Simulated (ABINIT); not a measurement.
**CaS (Oldhamite): changed settings of a GW run in ABINIT**

What do changed inputs do to GW on CaS (Oldhamite)?

Calculated with ABINIT 10.8.3; PBE and many-body steps on it, plane waves.

The database entry behind the starting cell differs from later determinations by our own check (0.1 to 0.3 % short, probably kX units), so it need not match the best structure at ambient conditions.

### 1. Starting point

Symmetry: Fm-3m, No. 225, cubic system. Conventional cell: a = 5.686 Å, b = 5.686 Å, c = 5.686 Å, α = 90.00°, β = 90.00°, γ = 90.00°. Nearest to Ca lie 6 S at 2.84 Å. S has 6 Ca at 2.84 Å nearest. Farther neighbours and most contacts between anions are not listed.

The cell and positions come from the Crystallography Open Database and are kept as given unless a step says otherwise.

### 2. Screening, 6×6×6 mesh, 199 bands, screening to 228.6 eV

This step: ABINIT 10.8.3; RPA screening on PBE, plane waves, norm-conserving pseudopotentials.

The RPA dielectric matrix is built and inverted for each q.

run.abi

```
acell 3*1.0 Angstrom
rprim 
  -0.000000000000 2.843000000000 2.843000000000
  2.843000000000 -0.000000000000 2.843000000000
  2.843000000000 2.843000000000 -0.000000000000
ntypat 2
znucl 20 16
natom 2
typat 1 2
xred 
  0.000000000000 0.000000000000 0.000000000000
  0.500000000000 0.500000000000 0.500000000000
pp_dirpath "pseudos"
pseudos "Ca.upf, S.upf"
ecut 28
ngkpt 6 6 6
nshiftk 1
shiftk 0 0 0
kptopt 1
chksymbreak 0
istwfk *1
occopt 1
irdwfk 1
optdriver 3
nband 199
ecuteps 8.4
inclvkb 2
awtr 1
symchi 1
indata_prefix "in"
outdata_prefix "out"
tmpdata_prefix "tmp"
```

On the command line:

```sh
$ OMP_NUM_THREADS=1 mpirun -n 4 abinit run.abi > log
```

The program printed:

```text
.Version 10.8.3 of ABINIT. v10.8.2 released Aug 2026.

 Symmetries : space group Fm -3 m (#225); Bravais cF (face-center cubic)
[... echo of the input left out ...]
== DATASET  1 ==================================================================
-   mpi_nproc: 4, omp_nthreads: 1 (-1 if OMP is not activated)

--- !DatasetInfo
iteration_state: {dtset: 1, }
dimensions: {natom: 2, nkpt: 16, mband: 199, nsppol: 1, nspinor: 1, nspden: 1, mpw: 2210, }
cutoff_energies: {ecut:  28.0, pawecutdg:  -1.0, }
electrons: {nelect:   1.60000000E+01, charge:   0.00000000E+00, occopt:   1.00000000E+00, tsmear:   1.00000000E-02, }

 SCREENING: Calculation of the susceptibility and dielectric matrices

 Based on a program developped by R.W. Godby, V. Olevano, G. Onida, and L. Reining.
 Incorporated in ABINIT by V. Olevano, G.-M. Rignanese, and M. Torrent.
.Using double precision arithmetic ; gwpc =  8

[... cell and pseudopotentials left out ...]
--------------------------------------------------------------------------------

 ==== K-mesh for the wavefunctions ====
 Number of points in the irreducible wedge :    16
[... list of points left out ...]
 Together with 48 symmetry operations and time-reversal symmetry
 yields   216 points in the full Brillouin Zone.

 ==== Q-mesh for the screening function ====
 Number of points in the irreducible wedge :    16
[... list of points left out ...]
 Together with 48 symmetry operations and time-reversal symmetry
 yields   216 points in the full Brillouin Zone.

 setmesh: FFT mesh size selected  =    27x   27x   27
          total number of points  =        19683

 vcoul_init : cutoff-mode = AUXILIARY_FUNCTION
 q-points for optical limit:   1
     1)      0.000010    0.000020    0.000030

- screening: taking advantage of time-reversal symmetry
- Maximum band index for partially occupied states nbvw = 8
- Remaining bands to be divided among processors   nbcw = 191
- Number of bands treated by each node ~47

 Number of electrons calculated from density =   16.0000; Expected =   16.0000
 average of density, n =  0.051590
 r_s =    1.6664
 omega_plasma =   21.9097 [eV]

 calculating chi0 at frequencies [eV] :
  1    0.000000E+00    0.000000E+00
  2    0.000000E+00    2.190973E+01

--------------------------------------------------------------------------------
  q-point number  1        q = ( 0.000000, 0.000000, 0.000000) [r.l.u.]
--------------------------------------------------------------------------------
[... chi0 elements left out ...]
 For q-point:  0.000010 0.000020 0.000030
  dielectric constant =   4.7054
  dielectric constant without local fields =   5.5360

  Average fulfillment of the sum rule on Im[epsilon] for q-point    1 :     82.76  [%]
[... wings left out ...]
  q-point number  2        q = ( 0.166667, 0.000000, 0.000000) [r.l.u.]
--------------------------------------------------------------------------------
[... chi0 elements left out ...]
  Average fulfillment of the sum rule on Im[epsilon] for q-point    2 :     85.94  [%]

 [... 14 further q-points ...]
```

It took 5.3 min on 4 MPI ranks of Arm Neoverse V1, shared host; peak memory 1.7 GiB.

Numbers from this step:

| Property | Result |
| --- | --- |
| ε∞ with local fields, on this mesh, along the program's q direction | 4.705 |
| the same without local fields | 5.536 |
| plasma frequency | 21.91 eV |
| plane waves in the screening matrix | 339 |

Local fields lower ε∞ by 15 %.

### 3. Base

The self-energy is evaluated for the states that the input lists, and the levels follow from it, in one-shot runs by the linearised quasiparticle equation.

This step: G0W0 on PBE, plane waves, norm-conserving pseudopotentials.

Changes to run.abi since step 2:

```diff
@@ -23,8 +23,17 @@
 irdwfk 1
-optdriver 3
+optdriver 4
 nband 199
+gwcalctyp 0
+ecutsigx 28
+symsigma 1
+nkptgw 2
+kptgw 
+  0.0000000000 0.0000000000 0.0000000000
+  0.5000000000 0.5000000000 0.0000000000
+bdgw 
+  6 11
+  7 10
 ecuteps 8.4
-inclvkb 2
-awtr 1
-symchi 1
+irdscr 1
+ppmodel 1
 indata_prefix "in"
```

The program printed:

```text
.Version 10.8.3 of ABINIT. v10.8.2 released Aug 2026.

 Symmetries : space group Fm -3 m (#225); Bravais cF (face-center cubic)
[... echo of the input left out ...]
== DATASET  1 ==================================================================
-   mpi_nproc: 4, omp_nthreads: 1 (-1 if OMP is not activated)

--- !DatasetInfo
iteration_state: {dtset: 1, }
dimensions: {natom: 2, nkpt: 16, mband: 199, nsppol: 1, nspinor: 1, nspden: 1, mpw: 2210, }
cutoff_energies: {ecut:  28.0, pawecutdg:  -1.0, }
electrons: {nelect:   1.60000000E+01, charge:   0.00000000E+00, occopt:   1.00000000E+00, tsmear:   1.00000000E-02, }

 SIGMA: Calculation of the GW corrections

 Based on a program developped by R.W. Godby, V. Olevano, G. Onida, and L. Reining.
 Incorporated in ABINIT by V. Olevano, G.-M. Rignanese, and M. Torrent.
.Using double precision arithmetic ; gwpc =  8

[... cell and pseudopotentials left out ...]
--------------------------------------------------------------------------------

 ==== K-mesh for the wavefunctions ====
 Number of points in the irreducible wedge :    16
[... list of points left out ...]
 Together with 48 symmetry operations and time-reversal symmetry
 yields   216 points in the full Brillouin Zone.

 ==== Q-mesh for screening function ====
 Number of points in the irreducible wedge :    16
[... list of points left out ...]
 Together with 48 symmetry operations and time-reversal symmetry
 yields   216 points in the full Brillouin Zone.

 vcoul_init : cutoff-mode = AUXILIARY_FUNCTION
 q-points for optical limit:   1
     1)      0.000010    0.000020    0.000030
 setmesh: FFT mesh size selected  =    40x   40x   40
          total number of points  =        64000

 Number of electrons calculated from density =   16.0000; Expected =   16.0000
 average of density, n =  0.051590
 r_s =    1.6664
 omega_plasma =   21.9097 [eV]

 === KS Band Gaps ===
  >>>> For spin  1
   Minimum direct gap =   3.1624 [eV], located at k-point      :   0.5000  0.5000  0.0000
   Fundamental gap    =   2.3533 [eV], Top of valence bands at :   0.0000  0.0000  0.0000
                                       Bottom of conduction at :   0.5000  0.5000  0.0000
 SIGMA fundamental parameters:
 PLASMON POLE MODEL  1
 number of plane-waves for SigmaX                 2133
 number of plane-waves for SigmaC and W            339
 number of plane-waves for wavefunctions          2133
 number of bands                                   199
 number of independent spin polarizations            1
 number of spinorial components                      1
 number of k-points in IBZ                          16
 number of q-points in IBZ                          16
 number of symmetry operations                      48
 number of k-points in BZ                          216
 number of q-points in BZ                          216
 number of frequencies for dSigma/dE                 9
 frequency step for dSigma/dE [eV]                0.25
 number of omega for Sigma on real axis              0
 max omega for Sigma on real axis  [eV]           0.00
 zcut for avoiding poles [eV]                     0.10

 EPSILON^-1 parameters (SCR file):
 dimension of the eps^-1 matrix on file            339
 dimension of the eps^-1 matrix used               339
 number of plane-waves for wavefunctions          2133
 number of bands                                   199
 number of q-points in IBZ                          16
 number of frequencies                               2
 number of real frequencies                          1
 number of imag frequencies                          1

 matrix elements of self-energy operator (all in [eV])

 Perturbative Calculation

--- !SelfEnergy_ee
iteration_state: {dtset: 1, }
kpoint     : [   0.000,    0.000,    0.000, ]
spin       : 1
KS_gap     :    4.163
QP_gap     :    6.575
Delta_QP_KS:    2.412
data: !SigmaeeData |
     Band     E0 <VxcDFT>   SigX SigC(E0)      Z dSigC/dE  Sig(E)    E-E0       E
        6   4.216 -13.121 -16.165   1.508   0.782  -0.279 -14.322  -1.201   3.015
        7   4.216 -13.121 -16.165   1.508   0.782  -0.279 -14.322  -1.201   3.015
        8   4.216 -13.121 -16.165   1.508   0.782  -0.279 -14.322  -1.201   3.015
        9   8.379 -12.202  -6.230  -4.474   0.809  -0.236 -10.991   1.212   9.590
       10   8.379 -12.202  -6.230  -4.474   0.809  -0.236 -10.991   1.212   9.590
       11   8.379 -12.202  -6.230  -4.474   0.809  -0.236 -10.991   1.212   9.590

--- !SelfEnergy_ee
iteration_state: {dtset: 1, }
kpoint     : [   0.500,    0.500,    0.000, ]
spin       : 1
KS_gap     :    3.162
QP_gap     :    5.179
Delta_QP_KS:    2.017
data: !SigmaeeData |
     Band     E0 <VxcDFT>   SigX SigC(E0)      Z dSigC/dE  Sig(E)    E-E0       E
        7   3.407 -12.647 -16.072   1.776   0.780  -0.283 -13.932  -1.286   2.121
        8   3.407 -12.647 -16.072   1.776   0.780  -0.283 -13.932  -1.286   2.121
        9   6.569 -10.205  -5.492  -3.820   0.819  -0.221  -9.474   0.731   7.300
       10   9.816 -15.060  -8.148  -4.760   0.801  -0.249 -13.336   1.723  11.539

== END DATASET(S) ==============================================================
================================================================================

 -outvars: echo values of variables after computation  --------
           etotal      0.0000000000E+00
            nband         199
             nkpt          16
          spgroup         225
 [... the other variables as echoed above ...]

 Calculation completed.
```

Elapsed: 61 s, on 4 MPI ranks; peak memory 1.9 GiB; 4.1 min of CPU time.

Numbers from this step:

- G0W0 gap on the points computed: 4.285 eV
- starting gap on the mesh: 2.353 eV
- k of the valence top: 0, 0, 0
- k of the conduction bottom: 0.5, 0.5, 0
- Z at the valence top: 0.782
- Z at the conduction bottom: 0.819
- least direct G0W0 gap on the computed points: 5.179 eV

The gap on the mesh goes from 2.35 eV to 4.29 eV, a correction of +1.93 eV.

### 4. Coulomb singularity

Changes to run.abi since step 3:

```diff
@@ -38,2 +38,3 @@
 ppmodel 1
+gw_icutcoul 3
 indata_prefix "in"
```

The program printed:

```text
.Version 10.8.3 of ABINIT. v10.8.2 released Aug 2026.

 Symmetries : space group Fm -3 m (#225); Bravais cF (face-center cubic)
[... echo of the input left out ...]
== DATASET  1 ==================================================================
-   mpi_nproc: 4, omp_nthreads: 1 (-1 if OMP is not activated)

--- !DatasetInfo
iteration_state: {dtset: 1, }
dimensions: {natom: 2, nkpt: 16, mband: 199, nsppol: 1, nspinor: 1, nspden: 1, mpw: 2210, }
cutoff_energies: {ecut:  28.0, pawecutdg:  -1.0, }
electrons: {nelect:   1.60000000E+01, charge:   0.00000000E+00, occopt:   1.00000000E+00, tsmear:   1.00000000E-02, }

 SIGMA: Calculation of the GW corrections

 Based on a program developped by R.W. Godby, V. Olevano, G. Onida, and L. Reining.
 Incorporated in ABINIT by V. Olevano, G.-M. Rignanese, and M. Torrent.
.Using double precision arithmetic ; gwpc =  8

[... cell and pseudopotentials left out ...]
--------------------------------------------------------------------------------

 ==== K-mesh for the wavefunctions ====
 Number of points in the irreducible wedge :    16
[... list of points left out ...]
 Together with 48 symmetry operations and time-reversal symmetry
 yields   216 points in the full Brillouin Zone.

 ==== Q-mesh for screening function ====
 Number of points in the irreducible wedge :    16
[... list of points left out ...]
 Together with 48 symmetry operations and time-reversal symmetry
 yields   216 points in the full Brillouin Zone.

 vcoul_init : cutoff-mode = CRYSTAL
 q-points for optical limit:   1
     1)      0.000010    0.000020    0.000030
 setmesh: FFT mesh size selected  =    40x   40x   40
          total number of points  =        64000

 Number of electrons calculated from density =   16.0000; Expected =   16.0000
[...]
number of omega for Sigma on real axis              0
 max omega for Sigma on real axis  [eV]           0.00
 zcut for avoiding poles [eV]                     0.10

 EPSILON^-1 parameters (SCR file):
 dimension of the eps^-1 matrix on file            339
 dimension of the eps^-1 matrix used               339
 number of plane-waves for wavefunctions          2133
 number of bands                                   199
 number of q-points in IBZ                          16
 number of frequencies                               2
 number of real frequencies                          1
 number of imag frequencies                          1

 matrix elements of self-energy operator (all in [eV])

 Perturbative Calculation

--- !SelfEnergy_ee
iteration_state: {dtset: 1, }
kpoint     : [   0.000,    0.000,    0.000, ]
spin       : 1
KS_gap     :    4.163
QP_gap     :    6.539
Delta_QP_KS:    2.376
data: !SigmaeeData |
     Band     E0 <VxcDFT>   SigX SigC(E0)      Z dSigC/dE  Sig(E)    E-E0       E
        6   4.216 -13.121 -15.844   1.382   0.786  -0.272 -14.176  -1.055   3.161
        7   4.216 -13.121 -15.844   1.382   0.786  -0.272 -14.176  -1.055   3.161
        8   4.216 -13.121 -15.844   1.382   0.786  -0.272 -14.176  -1.055   3.161
[...]
--- !SelfEnergy_ee
iteration_state: {dtset: 1, }
kpoint     : [   0.500,    0.500,    0.000, ]
spin       : 1
KS_gap     :    3.162
QP_gap     :    5.142
Delta_QP_KS:    1.980
data: !SigmaeeData |
     Band     E0 <VxcDFT>   SigX SigC(E0)      Z dSigC/dE  Sig(E)    E-E0       E
[...]
9   6.569 -10.205  -5.492  -3.694   0.824  -0.214  -9.366   0.839   7.409
       10   9.816 -15.060  -8.148  -4.634   0.806  -0.241 -13.225   1.835  11.651

== END DATASET(S) ==============================================================
================================================================================

 -outvars: echo values of variables after computation  --------
           etotal      0.0000000000E+00
            nband         199
             nkpt          16
          spgroup         225
 [... the other variables as echoed above ...]

 Calculation completed.
```

The job ended after 62 s (4 MPI ranks; peak memory 1.9 GiB; 4.1 min of CPU time).

This step gave:

* G0W0 gap on the points computed: 4.248 eV
* starting gap on the mesh: 2.353 eV
* k of the valence top: 0, 0, 0
* k of the conduction bottom: 0.5, 0.5, 0
* Z at the valence top: 0.786
* Z at the conduction bottom: 0.824
* least direct G0W0 gap on the computed points: 5.142 eV

Against G0W0 in ABINIT (6×6×6 mesh, 199 bands, screening to 228.6 eV, Godby-Needs plasmon pole), the gap moves by −0.037 eV.

### 5. The runs together

Times are wall times on 4 MPI ranks of Arm Neoverse V1, shared host, good to a factor of about two. A run's time includes the screening step that it read.

```csv
run,mesh,bands,screening cutoff (eV),DFT gap (eV),gap on the mesh (eV),direct (eV),ε∞ used,time
base,6×6×6,199,228.6,2.353,4.285,5.179,4.71,6.3 min
Coulomb singularity,6×6×6,199,228.6,2.353,4.248,5.142,4.71,6.3 min
```

### 6. What came out

```json
{
  "base": "4.285 eV",
  "Coulomb singularity": "4.248 eV",
  "known limits": "not at the basis limit"
}
```

In words: Coulomb singularity: −0.037 eV against base (keys changed: gw_icutcoul). Bands and cutoff are finite, so the gap is not at the basis limit. The miss can reach some tenths of an eV and take either sign; the mesh is an error of its own. In the G0W0 runs levels were corrected at 2 k points alone, so a gap called «on the mesh» is the least over those, and an edge elsewhere would be missed.

[Paths, hosts, dates, memory and timing lines, banners, echoed tables and standing remarks are left out of the program output.]

[Logs are printed without paths, hosts, clocks, repeated set-up lines and the standing remarks that a program may print on its own settings, such as how far it seeks lower states.]

[Runs of the session that timed out or met a known fault of the program may be left out.]

[Hosts, paths, dates, database ids (printed as entryN), source tags and the programs' standing remarks are cut or masked in the printed files.]

[G0W0 gaps are taken among the corrected bands and points alone; a level outside them can change the order at an edge.]

[Where the unnamed code stands beside ABINIT at settings called matched, ABINIT's density can come from a denser mesh and the files from another edition; pairs whose starting gaps differed by over 0.03 eV were left out, so agreement reads better than it is.]
